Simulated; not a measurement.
## Ti2FeS4: parallel and opposed starts

A self-consistent run ends on one state, which hangs on the start. Several orders of Ti2FeS4 are therefore started and their energies compared.

Method: PBEsol with U = 4.5 eV on Fe d and U = 3 eV on Ti d; plane-wave spin-polarised DFT, collinear, default PAW files, self-consistent single point.

## (1) The starting structure

The structure is monoclinic, space group C2/m (No. 12). The conventional cell has a = 12.851 Å, b = 3.362 Å, c = 5.908 Å, α = 90.00°, β = 116.87°, γ = 90.00°. Nearest to Ti lie 6 S at 2.42 to 2.48 Å. Nearest to Fe lie 6 S at 2.34 to 2.42 Å. Nearest to S lie 1 Fe at 2.34 Å and 3 Ti at 2.42 to 2.44 Å. Nearest to S lie 2 Fe at 2.42 Å and 3 Ti at 2.47 to 2.48 Å. Farther neighbours and most contacts between anions are not listed.

## (2) Run 1 (ferro +++)

The first start has every moment pointing the same way.

The input, input.yaml:

```yaml
crystal:
  lattice:
    - [6.42529, -1.681109, 0.0]
    - [6.42529, 1.681109, 0.0]
    - [-2.670442, 0.0, 5.269907]
  atoms:
    - { symbol: Ti, position: [0.255098, 0.255098, 0.244938], spin: 1.0 }
    - { symbol: Ti, position: [0.744902, 0.744902, 0.755062], spin: 1.0 }
    - { symbol: Fe, position: [0.0, 0.0, 0.0], spin: 4.0 }
    - { symbol: S, position: [0.881369, 0.881369, 0.20649] }
    - { symbol: S, position: [0.118631, 0.118631, 0.79351] }
    - { symbol: S, position: [0.376375, 0.376375, 0.709026] }
    - { symbol: S, position: [0.623625, 0.623625, 0.290974] }
magnetization:
  spin_polarized: true
kpoints:
  mp_grid: { grid: [8, 8, 4] }
hamiltonian:
  xc: pbesol
  hubbard:
    sites:
      - { species: Fe, l: d, u_eff: 4.5 }
      - { species: Ti, l: d, u_eff: 3.0 }
    projectors: ortho-atomic
scf:
  occupations: { method: fermi_dirac, width: 0.02 }
checkpoint:
  write: ground.run
  compress: false
  write_wavefunctions: false
  write_every: 100000
```

Started as:

```console
$ dft run input.yaml --threads 8 --pin off --max-ram 15360MiB --backend cpu --events-out ev --progress --plain --runs-dir out
```

Numbers of over 12 decimals in the logs are rounded to 6 here.

Log:

```text
Engine: dft, aarch64-unknown-linux-gnu
Pseudopotentials: kind: paw
Pseudopotential: Ti, paw, valence charge 12, recommended cutoff 420 eV (normal), Ti.paw
Pseudopotential: Fe, paw, valence charge 16, recommended cutoff 420 eV (normal), Fe.paw
Pseudopotential: S, paw, valence charge 6, recommended cutoff 420 eV (normal), S.paw
Functional definition: PBEsol
  exchange = pbesol_x
  correlation = pbesol_c
Crystal: 7 atoms, lattice volume = 113.847 Å³
Basis set: ecut = 420 eV, 2235 PW (Γ)
Bands: 42, of which v1, the nominal top of the filled ones, is band 32 counted from 1 (31 counted from 0)
Symmetry: 4 space group operations
Space group: C2/m (ITA 12), of the structure as read, at distance tolerance 4.8e-5 Å
Magnetic group: BNS 12.58 (UNI 65), of the structure as read, at distance tolerance 4.8e-5 Å
k-points: 78 of 256
Non-local potential: Ti, projectors of the file, l = 0: 3, l = 1: 2, l = 2: 3, l = 3: 1
Non-local potential: Fe, projectors of the file, l = 0: 3, l = 1: 2, l = 2: 3, l = 3: 1
Non-local potential: S, projectors of the file, l = 0: 2, l = 1: 2, l = 2: 2
PAW form: soft (Blöchl's): semilocal exchange-correlation on the pseudo side does not see the compensation charge
PAW frozen core: Ti, regenerated for the run's functional, and the local potential with it (the file was generated under x = pbe(κ = 0.804, μ = 0.219515), c = pbe(β = 0.066725))
PAW frozen core: Fe, regenerated for the run's functional, and the local potential with it (the file was generated under x = pbe(κ = 0.804, μ = 0.219515), c = pbe(β = 0.066725))
PAW frozen core: S, regenerated for the run's functional, and the local potential with it (the file was generated under x = pbe(κ = 0.804, μ = 0.219515), c = pbe(β = 0.066725))
PAW one-centre angular grid: Ti, 590 points (default); XC on 64 Gauss nodes
PAW one-centre angular grid: Fe, 590 points (default); XC on 64 Gauss nodes
PAW one-centre angular grid: S, 110 points (default); XC on 64 Gauss nodes
Initial density: superposition of atomic densities (chi_scale 0.1, normalization cell, long waves kept (reshape's long-wave potential 0.07 eV rms))
Starting moments: Σ|m| = 6 μB on 3 of 7 sites
Initial wavefunctions: pseudopotential atomic-orbital guess
Functional: x = pbesol(κ = 0.804, μ = 0.123457), c = pbesol(β = 0.046)
SCF iter   1: F=—  HF=-12939.401179 eV  |F-HF|=—  |Δ(HF+E_count)|=         —  Δρ=7.20e-2 (↑5.16e-2 ↓7.20e-2)  dr2=4.41e1  dr2_m=5.15e-1  M=6.612 μB ∫|m|=7.021 μB  β_m=1.00  ethr=3.10e-3  ⟨swp⟩=7.2  Hψ=26210  notcnv=0
preconditioner: auto → Kerker (q_TF=auto, 2.479 Å⁻¹)  [metal: Δε(μ)=0.008 eV  Ē_g=7.279 eV  σ=0.020 eV  W_gap=0.10  n_scr=34 (ndim 8)  ℏωp=22.0 eV  f_vac=0.000  D(μ)=5.31/eV (n_scr^D=46)]
spin=Collinear: Kerker preconditioning applied to the charge; magnetization (m = ρ↑ − ρ↓) channel mixes plain (no charge-response kernel on spin).
SCF iter   2: F=—  HF=-12936.264433 eV  |F-HF|=—  |Δ(HF+E_count)|=    3.14e0  Δρ=2.70e-2 (↑2.28e-2 ↓2.70e-2)  dr2=6.26e0  dr2_m=2.26e-1  M=5.956 μB ∫|m|=6.219 μB  β_m=0.30  ethr=3.10e-3  ⟨swp⟩=3.1  Hψ=14700  notcnv=0  defer=309
SCF iter   3: F=—  HF=-12935.943894 eV  |F-HF|=—  |Δ(HF+E_count)|=   3.21e-1  Δρ=2.55e-2 (↑1.88e-2 ↓2.55e-2)  dr2=3.01e0  dr2_m=2.72e-1  M=5.842 μB ∫|m|=6.087 μB  β_m=0.30  ethr=3.10e-3  ⟨swp⟩=2.5  Hψ=11184  notcnv=0  defer=422
SCF iter   4: F=—  HF=-12935.626753 eV  |F-HF|=—  |Δ(HF+E_count)|=   3.17e-1  Δρ=2.18e-2 (↑2.18e-2 ↓1.08e-2)  dr2=2.97e-1  dr2_m=2.34e-1  M=5.828 μB ∫|m|=6.054 μB  β_m=0.30  ethr=3.10e-3  ⟨swp⟩=2.8  Hψ=12692  notcnv=0  defer=452
SCF iter   5: F=—  HF=-12935.908154 eV  |F-HF|=—  |Δ(HF+E_count)|=   2.81e-1  Δρ=4.41e-2 (↑1.49e-2 ↓4.41e-2)  dr2=2.58e0  dr2_m=7.06e-1  M=5.119 μB ∫|m|=5.358 μB  β_m=0.30  ethr=4.64e-4  ⟨swp⟩=2.9  Hψ=13841  notcnv=0  defer=475
SCF iter   6: F=—  HF=-12936.025887 eV  |F-HF|=—  |Δ(HF+E_count)|=   1.18e-1  Δρ=2.19e-2 (↑8.12e-3 ↓2.19e-2)  dr2=6.04e-1  dr2_m=1.97e-1  M=5.444 μB ∫|m|=5.654 μB  β_m=1.00  ethr=4.64e-4  ⟨swp⟩=2.7  Hψ=10211  notcnv=0  defer=410
SCF iter   7: F=—  HF=-12936.094853 eV  |F-HF|=—  |Δ(HF+E_count)|=   6.90e-2  Δρ=7.64e-3 (↑7.35e-3 ↓7.64e-3)  dr2=6.13e-2  dr2_m=4.90e-2  M=5.791 μB ∫|m|=5.992 μB  β_m=1.00  ethr=4.64e-4  ⟨swp⟩=2.9  Hψ=10833  notcnv=0  defer=430
SCF iter   8: F=—  HF=-12936.178074 eV  |F-HF|=—  |Δ(HF+E_count)|=   8.32e-2  Δρ=2.05e-3 (↑2.01e-3 ↓2.05e-3)  dr2=7.71e-3  dr2_m=1.76e-3  M=5.855 μB ∫|m|=6.053 μB  β_m=0.30  ethr=9.58e-5  ⟨swp⟩=2.9  Hψ=9364  notcnv=0  defer=431
SCF iter   9: F=—  HF=-12936.232857 eV  |F-HF|=—  |Δ(HF+E_count)|=   5.48e-2  Δρ=2.21e-3 (↑1.58e-3 ↓2.21e-3)  dr2=6.09e-3  dr2_m=2.49e-3  M=5.882 μB ∫|m|=6.074 μB  β_m=0.30  ethr=1.21e-5  ⟨swp⟩=2.7  Hψ=13175  notcnv=0  defer=504
Mixer restart at iter 9: flushing history
spin-set hold released at iteration 9 (site moments contracting): the magnetisation degrees of freedom join the quasi-Newton model from the next iteration; the mixer history was flushed
[...]
SCF 1 converged in 36 iterations: F = -12936.360867 eV  dr2 = 2.68e-8
  greatest PAW one-centre occupation: 1.004 electrons in one spin orbital (limit 2), on the Fe atom at site 2 (counted from 0), in its partial waves of l = 1
Following the negative reading down, search 1: the free energy F (with its fill's electron-count term) along its direction. At the converged state itself: F - F(close) = -1.128e-10 eV
  point 1 (+, 4.0e-4 eV away): F - F(close) = -9.470e-5 eV
  point 2 (+, 1.6e-3 eV away): F - F(close) = -3.534e-4 eV
  point 3 (+, 6.4e-3 eV away): F - F(close) = -1.394e-3 eV
  point 4 (+, 2.6e-2 eV away): F - F(close) = -5.695e-3 eV
  point 5 (+, 1.0e-1 eV away): F - F(close) = -2.372e-2 eV
  point 6 (+, 4.1e-1 eV away): F - F(close) = -7.820e-2 eV
  point 7 (+, 1.6e0 eV away): F - F(close) = -1.441e-1 eV
  point 8 (+, 6.6e0 eV away): F - F(close) = +3.609e-2 eV
  point 9 (-, 1.0e-1 eV away): F - F(close) = -2.707e-2 eV
  point 10 (-, 4.1e-1 eV away): F - F(close) = -7.309e-2 eV
  point 11 (-, 1.6e0 eV away): F - F(close) = -1.005e-1 eV
  point 12 (-, 6.6e0 eV away): F - F(close) = +9.685e-2 eV
Initial density: handed on by an earlier stage of this run
Starting moments: Σ|m| = 6 μB on 3 of 7 sites; this step starts from the density that it was given
Initial wavefunctions: those handed on with the density
[...]
preconditioner: auto → Resta (q_TF=auto, 2.479 Å⁻¹)  ε∞=8.4  [insulator: Δε(μ)=0.167 eV  Ē_g=8.085 eV  σ=0.020 eV  W_gap=0.97  n_scr=34 (ndim 8)  ℏωp=22.0 eV  f_vac=0.007  D(μ)=0.03/eV (n_scr^D=0)  ε∞_Penn≈8.4]
spin=Collinear: Resta preconditioning applied to the charge; magnetization (m = ρ↑ − ρ↓) channel mixes plain (no charge-response kernel on spin).
[...]
SCF 2 converged in 17 iterations: F = -12936.551908 eV  dr2 = 1.12e-8
The result is that of the SCF that stage 1 started: 0.19 eV lower in free energy than the state whose close was followed first; 36 iterations were spent on what was left
Symmetry: 2 space group operations
k-points: 78 of 256 (time reversal used)
Initial density: read from a saved state, or passed on in memory by an earlier SCF of this step, an earlier step, the calling program or the single point that the run made first
Initial wavefunctions: those read from a saved state, or passed on in memory by an earlier step or the calling program
[...]
preconditioner: auto → Resta (q_TF=auto, 2.479 Å⁻¹)  ε∞=8.4  [insulator: Δε(μ)=0.128 eV  Ē_g=8.088 eV  σ=0.020 eV  W_gap=0.92  n_scr=34 (ndim 8)  ℏωp=22.0 eV  f_vac=0.007  D(μ)=0.10/eV (n_scr^D=0)  ε∞_Penn≈8.4]
spin=Collinear: Resta preconditioning applied to the charge; magnetization (m = ρ↑ − ρ↓) channel mixes plain (no charge-response kernel on spin).
[...]
SCF iter   6: F=-12936.583580 eV  HF=-12936.583580 eV  |F-HF|=1.19e-8  |Δ(HF+E_count)|=   1.38e-7  Δρ=3.59e-6 (↑3.59e-6 ↓2.28e-6)  dr2=2.55e-8  dr2_m=2.98e-9  M=6.000 μB ∫|m|=6.088 μB  ethr=1.56e-10  ⟨swp⟩=2.7  Hψ=18403  notcnv=0
SCF iter   7: F=-12936.583580 eV  HF=-12936.583580 eV  |F-HF|=1.18e-8  |Δ(HF+E_count)|=  1.64e-10  Δρ=3.60e-6 (↑3.60e-6 ↓2.28e-6)  dr2=2.54e-8  dr2_m=3.01e-9  M=6.000 μB ∫|m|=6.088 μB  ethr=3.98e-11  ⟨swp⟩=1.5  Hψ=21558  notcnv=0
SCF 3 converged in 7 iterations: F = -12936.583580 eV  dr2 = 2.54e-8
iter 1 solved again at ethr=3.97e-11 eV; its pass at ethr=3.10e-3 eV (dr2=2.54e-8 eV) is discarded
SCF iter   1: F=—  HF=-12936.583580 eV  |F-HF|=—  |Δ(HF+E_count)|=         —  Δρ=3.60e-6 (↑3.60e-6 ↓2.28e-6)  dr2=2.54e-8  dr2_m=3.01e-9  M=6.000 μB ∫|m|=6.088 μB  β_m=0.30  ethr=3.97e-11  ⟨swp⟩=1.0  Hψ=24816  notcnv=0
preconditioner: auto → Resta (q_TF=auto, 2.479 Å⁻¹)  ε∞=8.4  [insulator: Δε(μ)=0.153 eV  Ē_g=8.098 eV  σ=0.020 eV  W_gap=0.96  n_scr=34 (ndim 8)  ℏωp=22.0 eV  f_vac=0.007  D(μ)=0.03/eV (n_scr^D=0)  ε∞_Penn≈8.4]
spin=Collinear: Resta preconditioning applied to the charge; magnetization (m = ρ↑ − ρ↓) channel mixes plain (no charge-response kernel on spin).
SCF iter   2: F=-12936.583580 eV  HF=-12936.583580 eV  |F-HF|=4.13e-10  |Δ(HF+E_count)|=  5.95e-10  Δρ=2.89e-6 (↑2.89e-6 ↓1.47e-6)  dr2=1.22e-8  dr2_m=2.43e-9  M=6.000 μB ∫|m|=6.088 μB  ethr=3.97e-11  ⟨swp⟩=2.0  Hψ=12165  notcnv=0
SCF 4 converged in 2 iterations: F = -12936.583580 eV  dr2 = 1.22e-8
iter 1 solved again at ethr=1.90e-11 eV; its pass at ethr=1.56e-6 eV (dr2=1.22e-8 eV) is discarded
SCF iter   1: F=—  HF=-12936.583580 eV  |F-HF|=—  |Δ(HF+E_count)|=         —  Δρ=2.89e-6 (↑2.89e-6 ↓1.47e-6)  dr2=1.21e-8  dr2_m=2.43e-9  M=6.000 μB ∫|m|=6.088 μB  ethr=1.90e-11  ⟨swp⟩=1.0  Hψ=32174  notcnv=0
spin=Collinear: Resta preconditioning applied to the charge; magnetization (m = ρ↑ − ρ↓) channel mixes plain (no charge-response kernel on spin).
SCF iter   2: F=—  HF=-12936.583581 eV  |F-HF|=—  |Δ(HF+E_count)|=   1.09e-6  Δρ=4.43e-5 (↑4.43e-5 ↓3.07e-5)  dr2=8.94e-6  dr2_m=1.48e-7  M=6.000 μB ∫|m|=6.089 μB  ethr=1.56e-6  ⟨swp⟩=3.3  Hψ=27604  notcnv=0
SCF iter   3: F=—  HF=-12936.583580 eV  |F-HF|=—  |Δ(HF+E_count)|=   1.01e-6  Δρ=5.96e-6 (↑5.05e-6 ↓5.96e-6)  dr2=3.64e-7  dr2_m=6.67e-9  M=6.000 μB ∫|m|=6.088 μB  ethr=1.69e-8  ⟨swp⟩=2.6  Hψ=16996  notcnv=0
SCF iter   4: F=-12936.583580 eV  HF=-12936.583580 eV  |F-HF|=4.97e-9  |Δ(HF+E_count)|=   5.00e-8  Δρ=1.20e-6 (↑1.20e-6 ↓9.41e-7)  dr2=6.14e-9  dr2_m=2.25e-10  M=6.000 μB ∫|m|=6.088 μB  ethr=1.56e-10  ⟨swp⟩=1.5  Hψ=15177  notcnv=0
an SCF along what the orbitals of the run's state read of its open shells (or to have them read: on a GPU, or by another smearing), with 2 of the crystal's symmetry operations given up, reached no lower state that the run goes on to. This is no proof of a minimum
SCF converged after 2 iterations
Stability not told: the lowest value that the SCF's own minimisation read on its close, 7.2e-2 (residual 1.8e-3), is positive but too near zero to vouch for directions that it does not look along: no lower mode is shown, and none is ruled out
Magnetization: 5.9999 μB (35.0000 up, 29.0000 down)
Absolute magnetization: 6.0894 μB (∫|ρ↑−ρ↓|, with the PAW one-centre terms)
Spin contamination: 0.0551 ħ² per cell (⟨S²⟩ above its minimum at these occupations)
Per-site moments (μB) at R_I (Å): [(0.838539, 0.997188), (0.838539, 0.997188), (3.342694, 0.966826), (0.014704, 0.966826), (0.014704, 0.966826), (0.050963, 0.996526), (0.050963, 0.996526)]
Free energy (F): -12936.583580 eV
Harris-Foulkes:  -12936.583580 eV  (|F-HF|=4.13e-10)
Internal energy: -12936.583518 eV  (E = F + TS)
E sigma→0 (E₀):  -12936.583549 eV
Entropy (-TS):   -0.000062 eV (-0.009 meV/atom)
Fermi energy:    11.287299 eV
--- Per-component energies (eV) ---
  E_band       = -661.266421
  E_kinetic    = 1326.627660
  E_local      = -5702.956171  (includes V_loc(G=0)·N_el)
  E_nonlocal   = 363.135533
  E_hartree    = 2387.470235
  E_xc         = -698.963147
  E_vxc        = -749.083819  (∫ρ·V_xc dr)
  E_hubbard    = 5.684916  (on-site DFT+U / exact-exchange correction)
  E_vhub       = -11.289440  (the Hubbard potential's part of the band-sum identity)
  E_paw        = -5720.706952  (= ΣΔE_a)
  E_vpaw       = -662.639737  (= ΣTr[D̂ρ^β])
  E_aug_tail   = 0.001109  (compensation charges beyond the density's cutoff)
  E_ewald      = -4897.582467
  E_core_change = 0.705768  (= ΣΔE_core)
  E_smearing   = -0.000062  (= −TS)
  E_closure    = 0.000000  (closes the sum)
  Σ components = -12936.583580   (vs F -12936.583580, Δ=0.00e0)
--- Band table (eV; the first three rows and the last of 156) ---
  k-point 0 ↑: bands = [... 28 lower, 9.4111, 9.5111, 9.7382, 9.8590, 10.1132, 10.2429, 10.3783, 11.3595, ... 6 higher]
  k-point 1 ↑: bands = [... 28 lower, 8.6902, 9.3331, 9.4362, 9.6109, 10.1656, 10.2648, 10.6326, 11.6864, ... 6 higher]
  k-point 2 ↑: bands = [... 28 lower, 8.4202, 9.2767, 9.3646, 9.5336, 10.2878, 10.3565, 10.6189, 12.1086, ... 6 higher]
  k-point 77 ↓: bands = [... 28 lower, 9.0229, 11.9682, 12.2025, 12.3943, 12.6108, 12.7555, 13.0070, 13.3402, ... 6 higher]
Occupation matrices written to <dir>
```

It took 4.6 min on 8 threads of Arm Neoverse N1, shared host; peak memory 2.3 GiB; 36 min of CPU time.

Site moment by atom:

| atom | site moment (μB) |
| --- | --- |
| Ti1 | 0.84 |
| Ti2 | 0.84 |
| Fe3 | 3.34 |
| S4 | 0.01 |
| S5 | 0.01 |
| S6 | 0.05 |
| S7 | 0.05 |

The run ends ferromagnetic, with moments up to 3.34 μB.

## (3) Order 2, typed as ferri ++−

Now an order with opposed moments, at the same cutoff and smearing.

To compare like with like, the orbital state of the lowest run so far is carried over.

The input, input.yaml:

```yaml
crystal:
  lattice:
    - [6.42529, -1.681109, 0.0]
    - [6.42529, 1.681109, 0.0]
    - [-2.670442, 0.0, 5.269907]
  atoms:
    - { symbol: Ti, position: [0.255098, 0.255098, 0.244938], spin: 1.0 }
    - { symbol: Ti, position: [0.744902, 0.744902, 0.755062], spin: 1.0 }
    - { symbol: Fe, position: [0.0, 0.0, 0.0], spin: -4.0 }
    - { symbol: S, position: [0.881369, 0.881369, 0.20649] }
    - { symbol: S, position: [0.118631, 0.118631, 0.79351] }
    - { symbol: S, position: [0.376375, 0.376375, 0.709026] }
    - { symbol: S, position: [0.623625, 0.623625, 0.290974] }
magnetization:
  spin_polarized: true
kpoints:
  mp_grid: { grid: [8, 8, 4] }
hamiltonian:
  xc: pbesol
  hubbard:
    occupation_matrices:
      a0_more:
        matrix:
          - [0.3314, 0.0221, -0.0865, 0.0443, -0.001]
          - [0.0221, 0.4988, -0.2664, 0.219, 0.0194]
          - [-0.0865, -0.2664, 0.416, -0.2003, -0.0392]
          - [0.0443, 0.219, -0.2003, 0.3224, 0.0349]
          - [-0.001, 0.0194, -0.0392, 0.0349, 0.3471]
      a0_less:
        matrix:
          - [0.2489, -0.0443, -0.0013, -0.0035, -0.0065]
          - [-0.0443, 0.1056, 0.007, -0.015, -0.0031]
          - [-0.0013, 0.007, 0.0922, 0.0049, 0.0208]
          - [-0.0035, -0.015, 0.0049, 0.0997, -0.0003]
          - [-0.0065, -0.0031, 0.0208, -0.0003, 0.2593]
      a1_more:
        matrix:
          - [0.3314, 0.0221, 0.0865, 0.0443, 0.001]
          - [0.0221, 0.4988, 0.2664, 0.219, -0.0194]
          - [0.0865, 0.2664, 0.416, 0.2003, -0.0392]
          - [0.0443, 0.219, 0.2003, 0.3224, -0.0349]
          - [0.001, -0.0194, -0.0392, -0.0349, 0.3471]
      a1_less:
        matrix:
          - [0.2489, -0.0443, 0.0013, -0.0035, 0.0065]
          - [-0.0443, 0.1056, -0.007, -0.015, 0.0031]
          - [0.0013, -0.007, 0.0922, -0.0049, 0.0208]
          - [-0.0035, -0.015, -0.0049, 0.0997, 0.0003]
          - [0.0065, 0.0031, 0.0208, 0.0003, 0.2593]
      a2_more:
        matrix:
          - [0.9936, 0.0014, 0.0, 0.0038, 0.0]
          - [0.0014, 0.9811, 0.0, 0.0, 0.0]
          - [0.0, 0.0, 0.988, 0.0, 0.0044]
          - [0.0038, 0.0, 0.0, 0.9812, 0.0]
          - [0.0, 0.0, 0.0044, 0.0, 0.9911]
      a2_less:
        matrix:
          - [0.0584, -0.0277, 0.0, -0.0086, 0.0]
          - [-0.0277, 0.543, 0.0, -0.3368, 0.0]
          - [0.0, 0.0, 0.1887, 0.0, -0.0524]
          - [-0.0086, -0.3368, 0.0, 0.6431, 0.0]
          - [0.0, 0.0, -0.0524, 0.0, 0.0741]
    sites:
      - { site: 0, l: d, u_eff: 3.0, starting_ns: [{ spin: up, occupation_matrix: a0_more }, { spin: down, occupation_matrix: a0_less }] }
      - { site: 1, l: d, u_eff: 3.0, starting_ns: [{ spin: up, occupation_matrix: a1_more }, { spin: down, occupation_matrix: a1_less }] }
      - { site: 2, l: d, u_eff: 4.5, starting_ns: [{ spin: up, occupation_matrix: a2_less }, { spin: down, occupation_matrix: a2_more }] }
    projectors: ortho-atomic
scf:
  occupations: { method: fermi_dirac, width: 0.02 }
  lower_state_search: "off"
checkpoint:
  write: ground.run
  compress: false
  write_wavefunctions: false
  write_every: 100000
```

Log:

```text
Warning: crystal.symmetry: narrowed to the stabiliser of the occupation matrices — unitary ops 4 → 2; lowered by the specified shells (site 0, l: d), (site 1, l: d); largest admitted image defect 8.9e-16, smallest excluded 5.3e-1 — at a splitting's scale: the group the occupation matrices' own texture admits
[...]
Crystal: 7 atoms, lattice volume = 113.847 Å³
Basis set: ecut = 420 eV, 2235 PW (Γ)
Bands: 42, of which v1, the nominal top of the filled ones, is band 32 counted from 1 (31 counted from 0)
Symmetry: 2 space group operations
k-points: 78 of 256 (time reversal used)
[...]
Starting moments: Σ|m| = 6 μB on 3 of 7 sites
[...]
SCF iter   1: F=—  HF=-12939.749821 eV  |F-HF|=—  |Δ(HF+E_count)|=         —  Δρ=5.74e-2 (↑5.74e-2 ↓4.74e-2)  dr2=2.98e1  dr2_m=4.64e-1  M=-1.935 μB ∫|m|=6.083 μB  β_m=1.00  ethr=3.10e-3  ⟨swp⟩=6.4  Hψ=25758  notcnv=0
[...]
SCF iter  30: F=-12936.744044 eV  HF=-12936.744044 eV  |F-HF|=7.56e-9  |Δ(HF+E_count)|=   1.05e-7  Δρ=3.63e-6 (↑3.63e-6 ↓7.74e-7)  dr2=9.73e-9  dr2_m=3.28e-9  M=-2.000 μB ∫|m|=5.394 μB  ethr=6.22e-11  ⟨swp⟩=1.0  Hψ=18819  notcnv=0
SCF 1 converged in 30 iterations: F = -12936.744044 eV  dr2 = 9.73e-9
[...]
SCF converged after 30 iterations
an eigenvalue changed by more than its tolerance at an iteration that met the thresholds in force, so the SCF went on 1 time: the last check found none over its tolerance
Magnetization: -2.0000 μB (31.0000 up, 33.0000 down)
Absolute magnetization: 5.3858 μB (∫|ρ↑−ρ↓|, with the PAW one-centre terms)
[...]
Per-site moments (μB) at R_I (Å): [(0.651764, 0.997188), (0.651764, 0.997188), (-3.243032, 0.966826), (-0.047759, 0.966826), (-0.047759, 0.966826), (-0.054603, 0.996526), (-0.054603, 0.996526)]
Free energy (F): -12936.744044 eV
[...]
Internal energy: -12936.744044 eV  (E = F + TS)
E sigma→0 (E₀):  -12936.744044 eV
Fermi energy:    11.061405 eV
[...]
--- Specified on-site occupations, and those of the state reported ---
  electrons in the specified blocks: 11.8851 specified, 11.9624 found
  site 2 (l=d) ↑: largest change of an orbital's occupation 0.2339; electrons 1.5073 specified, 1.5792 found; spectral distance 0.0606
[...]
site 1 (l=d) ↓: largest change of an orbital's occupation 0.0397; electrons 0.8057 specified, 0.9316 found; spectral distance 0.0608
[...]
Occupation matrices written to <dir>
```

It took 49 s on 8 threads; peak memory 1 GiB; 6.4 min of CPU time.

Site moment by atom:

| atom | site moment (μB) |
| --- | --- |
| Ti1 | 0.65 |
| Ti2 | 0.65 |
| Fe3 | -3.24 |
| S4 | -0.05 |
| S5 | -0.05 |
| S6 | -0.05 |
| S7 | -0.05 |

The run ends ferrimagnetic, with moments up to 3.24 μB, 22.9 meV an atom below the first run in free energy.

(Continued in part 2 of 3.)

[Logs and program files are shortened in this print: banners, set-up blocks, solver, clock and traceback lines can be left out without a mark of their own.]

[Logs are printed without paths, hosts, clocks, repeated set-up lines and the standing remarks that a program may print on its own settings, such as how far it seeks lower states.]

[Hosts, paths, dates, database ids (printed as entryN), source tags and the programs' standing remarks are cut or masked in the printed files.]

[Where a cell is said to come from a database of computed structures, the database is the Materials Project.]
